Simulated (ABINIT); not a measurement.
# Diamond (Fd-3m, 2 atoms a cell): a self-consistent loop beyond G0W0, cycle by cycle, part 2 of 2

Wanted: G0W0 and self-consistent gaps of Diamond (Fd-3m, 2 atoms a cell), with the cost of the cycles.

ABINIT 10.8.3; LDA and many-body steps on it, plane waves. Known limits of the many-body steps: not at the basis limit; coarse k mesh.

So far. Step 10 (evGW, cycle 1): Against G0W0 in ABINIT (6×6×6 mesh, 33 bands, screening to 130.6 eV, Godby-Needs plasmon pole), the gap moves by +0.397 eV. Step 13 (evGW, cycle 2): Against the cycle before, the gap moves by +0.022 eV.

**14. Screening, 6×6×6 mesh, 33 bands, screening to 130.6 eV**

This step: RPA screening on LDA, plane waves, norm-conserving pseudopotentials.

The input, run.abi:

```
acell 3*1.0 Angstrom
rprim 
  -0.000000000000 1.783370000000 1.783370000000
  1.783370000000 0.000000000000 1.783370000000
  1.783370000000 1.783370000000 0.000000000000
ntypat 1
znucl 6
natom 2
typat 1 1
xred 
  -0.000000000000 0.000000000000 -0.000000000000
  0.250000000000 0.250000000000 0.250000000000
pp_dirpath "pseudos"
pseudos "C.upf"
ecut 37
ngkpt 6 6 6
nshiftk 1
shiftk 0 0 0
kptopt 1
chksymbreak 0
istwfk *1
occopt 1
irdwfk 1
optdriver 3
nband 33
ecuteps 4.8
inclvkb 2
awtr 1
symchi 1
gwcalctyp 10
mbpt_sciss 2.483 eV
nqptdm 1
qptdm 
  0 0 0
indata_prefix "in"
outdata_prefix "out"
tmpdata_prefix "tmp"
```

Command:

```
OMP_NUM_THREADS=1 mpirun -n 4 abinit run.abi > log
```

Wall time 1.5 s (4 MPI ranks of Intel Xeon Platinum 8488C (Sapphire Rapids), shared host); peak memory 0.1 GiB; 5.3 s of CPU time.

This step gave:

```
ε∞ with local fields, on this mesh, along the program's q direction : 4.973
the same without local fields                                       : 5.243
plasma frequency                                                    : 31.18 eV
plane waves in the screening matrix                                 : 51
```

This screening uses the functional's bands under a rigid shift, the mean opening of the cycle before.

**15. Screening, 6×6×6 mesh, 33 bands, screening to 130.6 eV**

This step: RPA screening on LDA from quasiparticle energies, plane waves, norm-conserving pseudopotentials.

run.abi, as its differences from that of step 14:

```diff
@@ -29,7 +29,21 @@
 symchi 1
+irdqps 1
 gwcalctyp 10
-mbpt_sciss 2.483 eV
-nqptdm 1
+nqptdm 15
 qptdm 
-  0 0 0
+  0.1666666667 0.0000000000 0.0000000000
+  0.3333333333 0.0000000000 0.0000000000
+  0.5000000000 0.0000000000 0.0000000000
+  0.1666666667 0.1666666667 0.0000000000
+  0.3333333333 0.1666666667 0.0000000000
+  0.5000000000 0.1666666667 0.0000000000
+  -0.3333333333 0.1666666667 0.0000000000
+  -0.1666666667 0.1666666667 0.0000000000
+  0.3333333333 0.3333333333 0.0000000000
+  0.5000000000 0.3333333333 0.0000000000
+  -0.3333333333 0.3333333333 0.0000000000
+  0.5000000000 0.5000000000 0.0000000000
+  0.5000000000 0.3333333333 0.1666666667
+  -0.3333333333 0.3333333333 0.1666666667
+  -0.3333333333 0.5000000000 0.1666666667
 indata_prefix "in"
```

The input, mrgscr.stdin:

```
2
merged
q0_SCR
out_SCR
1
```

Command:

```
OMP_NUM_THREADS=1 mpirun -n 4 abinit run.abi > log; mrgscr < mrgscr.stdin
```

Run time: 4 s. Hardware: 4 MPI ranks; peak memory 0.39 GiB; 15 s of CPU time.

Numbers from this step:

```yaml
plasma_frequency: 31.18 eV
plane_waves_in_the_screening_matrix: 51
```

This screening reads the quasiparticle levels of the cycle before.

**16. evGW, cycle 3**

This step: evGW on LDA, plane waves, norm-conserving pseudopotentials.

run.abi, as its differences from that of step 15:

```diff
@@ -23,12 +23,10 @@
 irdwfk 1
-optdriver 3
+optdriver 4
 nband 33
-ecuteps 4.8
-inclvkb 2
-awtr 1
-symchi 1
-irdqps 1
 gwcalctyp 10
-nqptdm 15
-qptdm 
+ecutsigx 37
+symsigma 1
+nkptgw 16
+kptgw 
+  0.0000000000 0.0000000000 0.0000000000
   0.1666666667 0.0000000000 0.0000000000
@@ -48,2 +46,23 @@
   -0.3333333333 0.5000000000 0.1666666667
+bdgw 
+  1 8
+  1 8
+  1 8
+  1 8
+  1 8
+  1 8
+  1 8
+  1 8
+  1 8
+  1 8
+  1 8
+  1 8
+  1 8
+  1 8
+  1 8
+  1 8
+ecuteps 4.8
+irdscr 1
+ppmodel 1
+irdqps 1
 indata_prefix "in"
```

Command:

```
OMP_NUM_THREADS=1 mpirun -n 4 abinit run.abi > log
```

Wall time 19 s (4 MPI ranks); peak memory 0.68 GiB.

This step gave:

```yaml
quasiparticle_gap_on_the_mesh: 5.940 eV
gap_of_the_density_functional_on_the_mesh: 4.162 eV
k_of_the_valence_top: 0, 0, 0
k_of_the_conduction_bottom: 0.3333, 0.3333, 0
least_direct_quasiparticle_gap_on_the_computed_points: 7.754 eV
```

Against the cycle before, the gap moves by +0.002 eV.

**17. Side by side**

Times are wall times on 4 MPI ranks of Intel Xeon Platinum 8488C (Sapphire Rapids), shared host, good to a factor of about two. A run's time includes the screening step that it read.

```
           run   mesh  bands  screening cutoff (eV)  DFT gap (eV)  gap on the mesh (eV)  direct (eV)  ε∞ used   time
          G0W0  6×6×6     33                  130.6         4.162                 5.519        7.289     5.85  6.2 s
evGW0, cycle 1  6×6×6     33                  130.6         4.162                 5.780        7.635     5.85   23 s
evGW0, cycle 2  6×6×6     33                  130.6         4.162                 5.673        7.468     5.85   23 s
evGW0, cycle 3  6×6×6     33                  130.6         4.162                 5.679        7.481     5.85   23 s
 evGW, cycle 1  6×6×6     33                  130.6         4.162                 5.916        7.729     5.08   24 s
 evGW, cycle 2  6×6×6     33                  130.6         4.162                 5.938        7.752     4.98   25 s
 evGW, cycle 3  6×6×6     33                  130.6         4.162                 5.940        7.754     4.97   25 s
```

**18. Outcome**

| Item | Value |
| --- | --- |
| G0W0 | 5.519 eV |
| evGW0, cycle 1 | 5.780 eV |
| evGW0, cycle 2 | 5.673 eV |
| evGW0, cycle 3 | 5.679 eV |
| evGW, cycle 1 | 5.916 eV |
| evGW, cycle 2 | 5.938 eV |
| evGW, cycle 3 | 5.940 eV |
| known limits | not at the basis limit; coarse k mesh |

In words: Only the bands that the input lists are updated; the others, empty or deep, keep the functional's energies or take a rigid shift. The evGW loop starts from the last levels of evGW0, so its cycles and time come on top of those. evGW0 ends at 5.68 eV, +0.16 eV from G0W0, after 3 cycles that took 57 s beside the first screening; the last moved the gap by 0.006 eV. evGW ends at 5.94 eV, +0.42 eV from G0W0, after 3 cycles that took 73 s beside the first screening; the last moved the gap by 0.002 eV. The first cycle of evGW0 takes the full correction, without the factor Z, so it overshoots the one-shot value. Against experiment, by evGW, cycle 3: the gap of 5.94 eV lies +0.47 eV from the measured 5.47 eV (kind not stated, quoted 2024); the gap of 5.94 eV lies +0.44 eV from the measured 5.5 eV (kind not stated, quoted 2019). These are gaps on the mesh, at modest bands and cutoff. The calculation has static nuclei and no excitons; a measured gap holds zero-point and thermal motion, which mostly lowers it. Bands and cutoff are finite, so the gap is not at the basis limit. The miss can reach some tenths of an eV and take either sign; the mesh is an error of its own. The 6×6×6 mesh is coarse for this cell, which bears on the long-range parts of exchange and screening. In the updated screening the q = 0 part is built from Kohn-Sham bands under a rigid shift, the other q from the quasiparticle levels.

[Paths, hosts, dates, memory and timing lines, banners, echoed tables and standing remarks are left out of the program output.]

[Logs are printed without paths, hosts, clocks, repeated set-up lines and the standing remarks that a program may print on its own settings, such as how far it seeks lower states.]

[Runs of the session that timed out or met a known fault of the program may be left out.]

[Hosts, paths, dates, database ids (printed as entryN), source tags and the programs' standing remarks are cut or masked in the printed files.]

[G0W0 gaps are taken among the corrected bands and points alone; a level outside them can change the order at an edge.]

[Where the unnamed code stands beside ABINIT at settings called matched, ABINIT's density can come from a denser mesh and the files from another edition; pairs whose starting gaps differed by over 0.03 eV were left out, so agreement reads better than it is.]
